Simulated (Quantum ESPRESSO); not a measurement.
# Energy-loss spectra of LiF (Griceite) at finite momentum, part 2 of 2

What would EELS show for LiF (Griceite) at finite q?

Quantum ESPRESSO 7.5; DFT, PBE, plane waves with norm-conserving potentials (PseudoDojo), scalar-relativistic, Liouville-Lanczos linear response at finite momentum transfer.

So far. Step 2 (Ground state): There is a gap, 9.11 eV on this mesh (points off the mesh can give less).

**4. Loss function, TDDFT (continued)**

|q| = 0.30 Å⁻¹. The momentum lies along (1.00, 0.00, 0.00); sum at mesh points, not converged in k. Loss function −Im 1/ε(q,E), q = 0.30 Å⁻¹ against energy loss; read off at these points:

```csv
energy loss (eV),"loss function −Im 1/ε(q,E), q = 0.30 Å⁻¹"
0.0,0
1.0,6.2e-4
2.0,0.00127
3.0,0.00199
4.0,0.00282
5.0,0.00384
6.0,0.00519
7.0,0.00719
8.0,0.0108
9.0,0.0228
10.0,0.0762
11.0,0.139
12.0,0.207
13.0,0.265
14.0,0.299
15.0,0.312
16.0,0.316
17.0,0.325
18.0,0.346
19.0,0.389
20.0,0.466
21.0,0.597
22.0,0.810
23.0,1.11
24.0,1.32
24.2,1.32
25.0,1.18
26.0,0.858
27.0,0.595
28.0,0.434
29.0,0.341
30.0,0.290
31.0,0.266
32.0,0.260
33.0,0.271
34.0,0.298
35.0,0.339
36.0,0.392
37.0,0.444
38.0,0.474
38.2,0.476
39.0,0.464
40.0,0.418
```

The most distinct maxima of the loss function −Im 1/ε(q,E), q = 0.30 Å⁻¹ lie at 24.2 and 38.2 eV, the highest at 24.2 eV.

**5. Loss function, RPA**

The inverse dielectric function at finite momentum is what electrons and inelastic X-rays measure.

eels.in reads:

```
&lr_input
  prefix = 'x'
  outdir = './tmp'
  restart = .false.
/
&lr_control
  calculator = 'lanczos'
  itermax = 300
  q1 = 0.13599
  q2 = 0.0
  q3 = 0.0
  approximation = 'RPA_with_CLFE'
  pseudo_hermitian = .true.
/
```

spectrum.in reads:

```
&lr_input
  prefix = 'x'
  outdir = './tmp'
  eels = .true.
  itermax0 = 300
  itermax = 20000
  extrapolation = 'osc'
  epsil = 0.02205
  units = 1
  start = 0.0
  end = 40
  increment = 0.08
/
```

The run is started by

```sh
$ mpirun -n 4 turbo_eels.x -nk 4 -in eels.in
$ turbo_spectrum.x -in spectrum.in
```

The log of the run:

```text
[banner, memory and clock lines left out]

     IMPORTANT: XC functional enforced from input :
     Exchange-correlation= PBE
                           (   1   4   3   4   0   0   0)
     Any further DFT definition will be discarded

     G-vector sticks info

     I. Timrov, N. Vast, R. Gebauer, and S. Baroni,
     Electron energy loss and inelastic x-ray scattering cross sections
     from time-dependent density-functional perturbation theory
     Phys. Rev. B 88, 064301 (2013); ibid. 91, 139901 (2015).

     I. Timrov, N. Vast, R. Gebauer, and S. Baroni,
[...]
Lanczos iteration:    299
     alpha(00000299)=  0.000000
     beta (00000299)= 45.954554
     gamma(00000299)= 45.954554
     z1=       1  0.000000000000000E+00  0.000000000000000E+00

     Lanczos iteration:    300
     alpha(00000300)=  0.000000
     beta (00000300)= 46.739456
     gamma(00000300)= 46.739456
     z1=       1 -0.148540561954246E-02  0.426611331052905E-14
     End of Lanczos iterations

     Finished linear response calculation...

                                        0.00s GPU  (     150 calls)
                                        0.00s GPU  (    6750 calls)

     US routines

     EELS routines
                                        0.00s GPU  (     150 calls)
```

Elapsed: 3.3 min, on 4 MPI ranks of Arm Neoverse N1, shared host; peak memory 0.11 GiB; 13 min of CPU time.

This step gave:

```
f-sum rule violated by                                    : 74.59 %
centre of weight of the strongest loss peak in the window : 24.31 eV
```

|q| = 0.30 Å⁻¹. The momentum lies along (1.00, 0.00, 0.00); sum at mesh points, not converged in k. Table of loss function −Im 1/ε(q,E), q = 0.30 Å⁻¹ by energy loss; read off at these points:

energy loss (eV), loss function −Im 1/ε(q,E), q = 0.30 Å⁻¹ and a bar from the least value:
```
      0.0       0.00 
      2.0       0.00 
      4.0       0.00 
      6.0       0.00 
      8.0       0.01 
     10.0       0.07 ##
     12.0       0.19 #####
     14.0       0.29 #######
     16.0       0.31 #######
     18.0       0.33 ########
     20.0       0.43 ##########
     22.0       0.72 #################
     24.0       1.23 #############################
     24.4       1.26 ##############################
     26.0       0.89 #####################
     28.0       0.44 ##########
     30.0       0.28 #######
     32.0       0.24 ######
     34.0       0.26 ######
     36.0       0.33 ########
     38.0       0.42 ##########
     40.0       0.41 ##########
```

The centre of weight of the strongest loss peak goes from 24.1 to 24.3 eV, at about the same cost.

**6. Outcome**

```yaml
centre_of_weight_of_the_strongest_loss_peak_in_the_window: 24.1 eV
centre_of_weight_of_the_strongest_loss_peak_in_the_window: 24.3 eV
```

What this shows: The centre of weight of the loss peak changes by under 1 % in “loss function, RPA”. At q = 0.30 Å⁻¹ the loss function has distinct maxima near 24.1 eV and 38.2 eV. Heights and fine structure depend on the k-mesh and the broadening typed, and on the length of the Lanczos chain. The window ends at 40 eV, and stronger loss can lie above it. Excitons are missing, and the PBE gap shifts the onset of loss.

[Machine, clock, banner and «Message from routine» lines are left out of the logs.]

[Logs are printed without paths, hosts, clocks, repeated set-up lines and the standing remarks that a program may print on its own settings, such as how far it seeks lower states.]

[Hosts, paths, dates, database ids (printed as entryN), source tags and the programs' standing remarks are cut or masked in the printed files.]
